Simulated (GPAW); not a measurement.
# CdTe: second-harmonic generation and kin

Aim: the second-order susceptibility of CdTe, which has no centre of inversion. The cell comes from an older database entry, whose edges can differ from later determinations, mostly by under a per cent.

Calculated with GPAW 26.7.0; DFT, LDA, plane-wave PAW (GPAW data sets), scalar-relativistic, independent-particle second-harmonic generation.

Report form: the programs' logs are mostly left out.

The database entry behind the starting cell differs from later determinations by our own check (an axis about 1.1 % short against later determinations), so it need not match the best structure at ambient conditions.

## 1. Starting point

Symmetry: F-43m, No. 216, cubic system. The conventional cell has a = 6.410 Å, b = 6.410 Å, c = 6.410 Å, α = 90.00°, β = 90.00°, γ = 90.00°. Nearest to Te lie 4 Cd at 2.78 Å. Cd has 4 Te at 2.78 Å nearest. Farther neighbours and most contacts between anions are not listed.

## 2. Ground state

The self-consistent density comes first; it also tells whether there is a gap, which decides the occupations and the need for a Drude term.

This step: DFT, LDA, plane-wave PAW (GPAW data sets), scalar-relativistic, ground state (GPAW 26.7.0).

Input file gs.py:

```python
from ase import Atoms
from ase.dft.bandgap import bandgap
from gpaw import GPAW, PW, FermiDirac

atoms = Atoms(['Te', 'Cd'],
              cell=[[0.000000000000, 3.205000000000, 3.205000000000],
                    [3.205000000000, 0.000000000000, 3.205000000000],
                    [3.205000000000, 3.205000000000, 0.000000000000]],
              scaled_positions=[[0.750000000000, 0.750000000000, 0.750000000000],
                                [0.000000000000, 0.000000000000, 0.000000000000]],
              pbc=[True, True, True])
atoms.calc = GPAW(mode=PW(450), xc='LDA', kpts={'size': (6, 6, 6), 'gamma': True},
                  occupations=FermiDirac(0.05), maxiter=150, txt='gs.txt')
print('energy (eV)', atoms.get_potential_energy())
print('Fermi level (eV)', atoms.calc.get_fermi_level())
print('valence electrons', atoms.calc.get_number_of_electrons())
print('gap (eV)', bandgap(atoms.calc, output=None)[0])
print('direct gap (eV)', bandgap(atoms.calc, direct=True, output=None)[0])
atoms.calc.write('gs.gpw')
```

The run is started by

```sh
> OMP_NUM_THREADS=1 python gs.py
```

Run time: 5.2 s. Hardware: 1 thread of Arm Neoverse V2, shared host; peak memory 0.14 GiB.

Read-outs, printed or worked out from the files:

```
energy                 : -6.297 eV
Fermi energy           : 4.110 eV
gap on the k-mesh      : 0.6080 eV
direct gap on the mesh : 0.6080 eV
electrons              : 18
```

There is a gap, 0.61 eV on this mesh (points off the mesh can give less).

## 3. Momentum matrix elements

First the matrix elements, on the mesh without point-group folding.

This step: DFT, LDA, plane-wave PAW (GPAW data sets), scalar-relativistic, bands at fixed density, momentum matrix elements (GPAW 26.7.0).

Input file nlo.py:

```python
from ase.dft.bandgap import bandgap
from gpaw import GPAW, FermiDirac
from gpaw.nlopt.matrixel import make_nlodata

calc = GPAW('gs.gpw').fixed_density(kpts={'size': (8, 8, 8), 'gamma': False}, nbands=25, convergence={'bands': 19},
                                    occupations=FermiDirac(0.001), symmetry={'point_group': False, 'time_reversal': True}, txt='nlo.txt')
print('gap (eV)', bandgap(calc, output=None)[0])
print('direct gap (eV)', bandgap(calc, direct=True, output=None)[0])
print('top band over the Fermi level (eV)', min(calc.get_eigenvalues(kpt=k)[18] for k in range(len(calc.get_ibz_k_points()))) - calc.get_fermi_level())
calc.write('nlo.gpw', mode='all')
make_nlodata('nlo.gpw', ni=0, nf=19).write('mml.npz')
```

The run is started by

```sh
> OMP_NUM_THREADS=1 python nlo.py
```

Run time: 2.2 min. Hardware: 1 thread; peak memory 0.4 GiB.

Numbers from this step:

```
direct gap on the mesh : 1.094 eV
```

## 4. Second-harmonic generation

χ(2) couples two photons to one and vanishes in a crystal with a centre of inversion.

This step: DFT, LDA, plane-wave PAW (GPAW data sets), scalar-relativistic, independent-particle second-harmonic generation (GPAW 26.7.0).

Input file shg.py:

```python
import numpy as np
from gpaw.mpi import world
from gpaw.nlopt.basic import NLOData
from gpaw.nlopt.shg import get_shg

nlodata = NLOData.load('mml.npz', comm=world)
w = np.linspace(0.05, 6, 121)
for pol in ['xyz']:
    x = get_shg(nlodata, freqs=w, eta=0.05, pol=pol, eshift=1.0, gauge='lg', out_name=f'shg_{pol}.npy')
    np.savetxt(f'shg_{pol}.txt', np.c_[w, x[1].real * 1e12, x[1].imag * 1e12], fmt='%.5g', header='eV, Re and Im chi(2) in pm/V')
```

The run is started by

```sh
> OMP_NUM_THREADS=1 python shg.py
```

It took 8.7 s on 1 thread; peak memory 0.1 GiB.

This step gave:

* largest chi(2) component at low energy: 126.8 pm/V
* largest chi(2) at a resonance: 949.7 pm/V

The |χ(2)(−2ω;ω,ω)|, xyz by pump photon energy:

| pump photon energy (eV) | \|χ(2)(−2ω;ω,ω)\|, xyz (pm/V) |
| --- | --- |
| 0.2 | 130 |
| 0.4 | 141 |
| 0.6 | 165 |
| 0.8 | 224 |
| 1.0 | 488 |
| 1.2 | 98.8 |
| 1.4 | 416 |
| 1.6 | 210 |
| 1.8 | 408 |
| 2.0 | 408 |
| 2.2 | 208 |
| 2.4 | 326 |
| 2.6 | 405 |
| 2.8 | 431 |
| 3.0 | 214 |
| 3.2 | 608 |
| 3.4 | 815 |
| 3.6 | 134 |
| 3.8 | 42.5 |
| 4.0 | 101 |
| 4.2 | 97.2 |
| 4.4 | 123 |
| 4.6 | 116 |
| 4.8 | 28.9 |
| 5.0 | 103 |
| 5.2 | 122 |
| 5.4 | 58.7 |
| 5.6 | 122 |
| 5.8 | 34.4 |
| 6.0 | 34.5 |

## 5. Shift current

The shift current is the intrinsic part of the bulk photovoltaic effect.

This step: DFT, LDA, plane-wave PAW (GPAW data sets), scalar-relativistic, independent-particle shift current (GPAW 26.7.0).

Input file shift.py:

```python
import numpy as np
from ase.units import Ha
from gpaw.mpi import world
from gpaw.nlopt.basic import NLOData
from gpaw.nlopt.shift import get_shift

nlodata = NLOData.load('mml.npz', comm=world)
w = np.linspace(0.0, 8, 121)
for pol in ['xyz']:
    x = get_shift(nlodata, freqs=w, eta=0.2, pol=pol, eshift=1.0 / Ha, Etol=0.01, out_name=f'shift_{pol}.npy')
    np.savetxt(f'shift_{pol}.txt', np.c_[w, x[1].real * 1e6], fmt='%.5g', header='eV, sigma in uA/V^2')
```

The run is started by

```sh
> OMP_NUM_THREADS=1 python shift.py
```

Wall time 0.94 s (1 thread); peak memory 0.1 GiB.

Numbers from this step:

* largest shift conductivity in size: 45.23 uA/V²

The shift-current conductivity, xyz by photon energy:

| photon energy (eV) | shift-current conductivity, xyz (uA/V²) |
| --- | --- |
| 0.0 | 0 |
| 0.2 | 0.0807 |
| 0.4 | 0.166 |
| 0.6 | 0.260 |
| 0.8 | 0.371 |
| 1.0 | 0.510 |
| 1.2 | 0.701 |
| 1.4 | 0.997 |
| 1.6 | 1.54 |
| 1.8 | 2.81 |
| 2.0 | 6.15 |
| 2.2 | 6.42 |
| 2.4 | 4.56 |
| 2.6 | 5.87 |
| 2.8 | 10.0 |
| 3.0 | 11.7 |
| 3.2 | 10.3 |
| 3.4 | 11.4 |
| 3.6 | 12.7 |
| 3.8 | 7.91 |
| 4.0 | 13.7 |
| 4.2 | 20.0 |
| 4.4 | 29.1 |
| 4.6 | 32.8 |
| 4.8 | 35.0 |
| 5.0 | 34.4 |
| 5.2 | 41.7 |
| 5.4 | 44.4 |
| 5.6 | 39.0 |
| 5.8 | 32.6 |
| 6.0 | 31.4 |
| 6.2 | 29.5 |
| 6.4 | 21.8 |
| 6.6 | 14.3 |
| 6.8 | 11.0 |
| 7.0 | 20.1 |
| 7.2 | 22.5 |
| 7.4 | 14.8 |
| 7.6 | 8.55 |
| 7.8 | 6.85 |
| 8.0 | 9.13 |

## 6. Broadening in the shift current, 0.2 eV

The broadening is typed; it stands in for lifetimes and for the finite mesh, and it sets peak heights.

shift.py is that of step 5.

The run is started by

```sh
> OMP_NUM_THREADS=1 python shift.py
```

Run time: 0.93 s. Hardware: 1 thread; peak memory 0.1 GiB.

Shift-current conductivity, xyz against photon energy:

| photon energy (eV) | shift-current conductivity, xyz (uA/V²) |
| --- | --- |
| 0.00 | 0 |
| 0.25 | 0.101 |
| 0.50 | 0.211 |
| 0.75 | 0.341 |
| 1.00 | 0.510 |
| 1.25 | 0.763 |
| 1.50 | 1.22 |
| 1.75 | 2.38 |
| 2.00 | 6.15 |
| 2.25 | 5.67 |
| 2.50 | 4.93 |
| 2.75 | 8.75 |
| 3.00 | 11.7 |
| 3.25 | 10.3 |
| 3.50 | 12.4 |
| 3.75 | 9.28 |
| 4.00 | 13.7 |
| 4.25 | 21.6 |
| 4.50 | 32.5 |
| 4.75 | 34.1 |
| 5.00 | 34.4 |
| 5.25 | 43.6 |
| 5.50 | 41.9 |
| 5.75 | 33.9 |
| 6.00 | 31.4 |
| 6.25 | 27.4 |
| 6.50 | 18.3 |
| 6.75 | 10.7 |
| 7.00 | 20.1 |
| 7.25 | 20.8 |
| 7.50 | 11.1 |
| 7.75 | 6.91 |
| 8.00 | 9.13 |

## 7. Results

```yaml
largest_chi_2_component_at_low_energy_second_harmonic_generation_xyz_scissors_1_ev: 127 pm/V
largest_shift_conductivity_in_size_shift_current_scissors_1_ev: 45.2 uA/V²
largest_shift_conductivity_in_size_broadening_in_the_shift_current_0p2_ev_scissors_1_ev: 45.2 uA/V²
```

The largest component at low energy is 127 pm/V with a scissors shift of 1 eV; the highest resonance of the components run reaches 950 pm/V on the program's fine grid, a height that hangs on mesh and broadening. Heights and fine structure depend on the k-mesh and the broadening typed. These are independent-particle sums without local fields or excitons; the scissors shift is typed, and χ(2) falls as the gap grows. Spin-orbit coupling is left out although heavy atoms are present. Second-order sums converge slowly in k, and this mesh is coarse, so single components can be off by a large factor.

[Machine, clock and banner lines and Python warnings are left out of the logs.]

[Logs are printed without paths, hosts, clocks, repeated set-up lines and the standing remarks that a program may print on its own settings, such as how far it seeks lower states.]

[Hosts, paths, dates, database ids (printed as entryN), source tags and the programs' standing remarks are cut or masked in the printed files.]
